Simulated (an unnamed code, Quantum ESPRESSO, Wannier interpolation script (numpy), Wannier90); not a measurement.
# Berry curvature and Hall response of GaFe3, part 2 of 2

Wanted: a Wannier model of GaFe3 with spin–orbit coupling, checked against the run, and its Hall response.

Quantum ESPRESSO and Wannier90; PBE, plane waves, spinors with spin–orbit coupling; Wannier interpolation.

So far, Hall vector (S/cm (yz): step 8 (Hall conductivity by postw90) -490.

## (9) Interpolation on dense meshes (continued)

Touching points found near the Fermi energy:

| k1 | k2 | k3 | lower band of the model | E - EF (eV) | Chern number (0: line or unresolved) |
| --- | --- | --- | --- | --- | --- |
| -0.3972 | -0.3972 | 0.0416 | 28 | -0.037 | 0 |
| -0.3972 | 0.0416 | -0.3972 | 28 | -0.037 | 0 |
| 0.0416 | -0.3972 | -0.3972 | 28 | -0.037 | 0 |
| -0.2169 | 0.2197 | 0.2197 | 27 | -0.001 | 0 |
| 0.2197 | -0.2169 | 0.2197 | 27 | -0.001 | 0 |
| 0.2197 | 0.2197 | -0.2169 | 27 | -0.001 | 0 |
| 0.4298 | 0.4298 | 0.0308 | 29 | -0.009 | 0 |
| 0.4298 | 0.0308 | 0.4298 | 29 | -0.009 | 0 |
| 0.0308 | 0.4298 | 0.4298 | 29 | -0.009 | 0 |
| -0.4065 | 0.0973 | -0.3284 | 29 | -0.021 | 0 |
| 0.0973 | -0.3284 | -0.4065 | 29 | -0.021 | 0 |
| -0.4065 | -0.3284 | 0.0973 | 29 | -0.021 | 0 |
| -0.3284 | -0.4065 | 0.0973 | 29 | -0.021 | 0 |
| -0.3284 | 0.0973 | -0.4065 | 29 | -0.021 | 0 |
| 0.0973 | -0.4065 | -0.3284 | 29 | -0.021 | 0 |
| -0.1306 | -0.3544 | -0.3544 | 26 | 0.121 | 0 |
| -0.3544 | -0.1306 | -0.3544 | 26 | 0.121 | 0 |
| -0.3544 | -0.3544 | -0.1306 | 26 | 0.121 | 0 |
| 0.0158 | -0.4351 | -0.2407 | 27 | -0.022 | 0 |
| 0.0158 | -0.2407 | -0.4351 | 27 | -0.022 | 0 |
| -0.4351 | -0.2407 | 0.0158 | 27 | -0.022 | 0 |
| -0.2407 | 0.0158 | -0.4351 | 27 | -0.022 | 0 |
| -0.4351 | 0.0158 | -0.2407 | 27 | -0.022 | 0 |
| -0.2407 | -0.4351 | 0.0158 | 27 | -0.022 | 0 |
| 0.1491 | -0.2653 | 0.1491 | 27 | 0.073 | 0 |
| 0.1491 | 0.1491 | -0.2653 | 27 | 0.073 | 0 |
| -0.2653 | 0.1491 | 0.1491 | 27 | 0.073 | 0 |
| -0.0973 | 0.4065 | 0.3284 | 29 | -0.021 | 0 |
| 0.3284 | 0.4065 | -0.0973 | 29 | -0.021 | 0 |
| 0.3284 | -0.0973 | 0.4065 | 29 | -0.021 | 0 |
| 0.4065 | -0.0973 | 0.3284 | 29 | -0.021 | 0 |
| -0.0973 | 0.3284 | 0.4065 | 29 | -0.021 | 0 |
| 0.4065 | 0.3284 | -0.0973 | 29 | -0.021 | 0 |
| -0.4915 | 0.0822 | 0.3711 | 26 | -0.161 | 0 |
| -0.4915 | 0.3711 | 0.0822 | 26 | -0.161 | 0 |
| 0.3711 | 0.0822 | -0.4915 | 26 | -0.161 | 0 |
| 0.0822 | 0.3711 | -0.4915 | 26 | -0.161 | 0 |
| 0.0822 | -0.4915 | 0.3711 | 26 | -0.161 | 0 |
| 0.3711 | -0.4915 | 0.0822 | 26 | -0.161 | 0 |
| -0.2863 | -0.2863 | 0.4112 | 26 | -0.14 | 0 |

Lorentzian half width 0.1 eV; sound only where both levels lie in the frozen window. Interband conductivity against photon energy:

| photon energy (eV) | Re xx = Re yy = Re zz (S/cm) | Re yz = Re zx = Re xy (S/cm) | Im yz = Im zx = Im xy (S/cm) |
| --- | --- | --- | --- |
| 0.000 | 3008 | -345 | 0 |
| 0.200 | 2411 | -177 | -115 |
| 0.400 | 2390 | -133 | -56 |
| 0.600 | 2263 | -154 | -15 |
| 0.800 | 2623 | -215 | -40 |
| 1.000 | 3374 | -194 | -105 |
| 1.200 | 4419 | -186 | -97 |
| 1.400 | 6486 | -275 | -170 |
| 1.600 | 7049 | -116 | -322 |
| 1.800 | 6595 | 16 | -208 |
| 2.000 | 5859 | -8 | -157 |
| 2.200 | 6385 | -2 | -165 |
| 2.400 | 6145 | 12 | -145 |
| 2.600 | 6037 | 21 | -138 |
| 2.800 | 6044 | 33 | -136 |
| 3.000 | 5492 | 49 | -121 |
| 3.200 | 5152 | 62 | -106 |
| 3.400 | 4587 | 74 | -81 |
| 3.600 | 3915 | 59 | -55 |
| 3.800 | 3962 | 41 | -56 |
| 4.000 | 4266 | 45 | -64 |
| 4.200 | 4125 | 50 | -61 |
| 4.400 | 4014 | 56 | -58 |
| 4.600 | 3906 | 65 | -52 |
| 4.800 | 4182 | 77 | -34 |
| 5.000 | 4309 | 70 | -15 |
| 5.200 | 4654 | 64 | -4 |
| 5.400 | 4935 | 49 | 7 |
| 5.600 | 4466 | 41 | 5 |
| 5.800 | 3954 | 36 | 10 |
| 6.000 | 3538 | 24 | 14 |

## (10) Spin Hall conductivity by postw90

postw90 gives one component by its own formula, as a check of size and sign.

w.win

```
(the same file with)
berry = true
berry_task = shc
shc_method = qiao
berry_kmesh = 20 20 20
shc_alpha = 1
shc_beta = 2
shc_gamma = 3
kubo_adpt_smr = false
kubo_smr_fixed_en_width = 0.1
fermi_energy_min = 16.6816
fermi_energy_max = 18.6816
fermi_energy_step = 0.1
```

Launch:

```bash
OMP_NUM_THREADS=1 mpirun -n 8 postw90.x w > shc.out
```

The component asked for, z:xy, has its spin off the axis of the moments.

T = 0 K, mesh [20, 20, 20]. Spin Hall conductivity, z:xy against shift of the Fermi energy, zero at the Fermi energy typed for the model:

| shift of the Fermi energy (eV) | spin Hall conductivity, z:xy ((hbar/e) S/cm) |
| --- | --- |
| -1.000 | -361 |
| -0.900 | -34.9 |
| -0.800 | 53 |
| -0.700 | 148 |
| -0.600 | 52.4 |
| -0.500 | 25.2 |
| -0.400 | -13.4 |
| -0.300 | 112 |
| -0.200 | 40.1 |
| -0.100 | -59.3 |
| 0.000 | -55.8 |
| 0.100 | -18.6 |
| 0.200 | 0.6 |
| 0.300 | 4.1 |
| 0.400 | -67.2 |
| 0.500 | 9.6 |
| 0.600 | 55.2 |
| 0.700 | 64.6 |
| 0.800 | 52.2 |
| 0.900 | 63.7 |
| 1.000 | 76 |

The scan is centred on the Fermi energy typed for the model. At zero temperature and on this coarse mesh it is a rough check: at zero shift it gives -55.8, and the dense sum at 300 K gave -123 for this component, at a Fermi energy moved by -35 meV. The two also damp close pairs of states differently (0.1 and 0.02 eV), which matters where spin–orbit splittings are that small.

## (11) Size in conductance quanta

The volume an atom is 12.09 Å³, and its cube root, d = 2.30 Å, serves as a length scale. One conductance quantum over that length gives (e²/h)/d = 3.874×10⁻⁵ S / 2.30×10⁻⁸ cm = 1684 S/cm. The computed -1008 S/cm is -0.60 of that. For a sample with a resistivity of 50 μΩ cm (σ = 2×10⁴ S/cm, a value assumed for the example) the Hall angle would be -1008/20000 = -5.0 %.

## (12) What came out

- state: ferromagnetic
- anomalous Hall conductivity at 300 K (yz, zx, xy): -582, -582, -582 S/cm
- anomalous Nernst conductivity at 300 K: 0.12, 0.12, 0.12 A/(m K), in doubt
- Wannier functions: 62, miss along the path 11 meV r.m.s. near the Fermi energy

What this shows: At 300 K the intrinsic Hall conductivity along the spin axis is -1008 S/cm. In doubt: the Nernst value (not converged in the mesh). A shift of the Fermi energy by ±0.1 eV moves the largest component between -582 and -301 S/cm, so doping, disorder or another functional can change it much. The curvature is concentrated in small spots (up to 664 Å² on the map), which is why the sums need dense meshes. No headline spin Hall value is taken, since the listed components don't have their spin along these moments. Only the intrinsic part is computed; wherever there are carriers, scattering adds side-jump and skew parts of either sign. The typed magnetic state was kept.

Computed beside measured (sizes) at 200 K:

| run | computed (A/(m K)) | measured | ratio |
| --- | --- | --- | --- |
| PBE | 0.284 | 5.2 | 0.05 |

Verdict: The last run gives 0.05 of the measured value, a clear miss. The computed Nernst values are in doubt, as told above, and sizes hide their signs. Measured values hold side-jump and skew-scattering parts, disorder and temperature, and differ between samples; the intrinsic part is sensitive to where the functional puts states near the Fermi energy.

[Logs and program files are shortened in this print: banners, set-up blocks, solver, clock and traceback lines can be left out without a mark of their own.]

[Logs are printed without paths, hosts, clocks, repeated set-up lines and the standing remarks that a program may print on its own settings, such as how far it seeks lower states.]

[Hosts, paths, dates, database ids (printed as entryN), source tags and the programs' standing remarks are cut or masked in the printed files.]

[Where a cell is said to come from a database of computed structures, the database is the Materials Project.]

[Lattice constants of own cells that a recipe calls measured were typed without a cited source.]

[This study's Quantum ESPRESSO runs used version 7.5.]
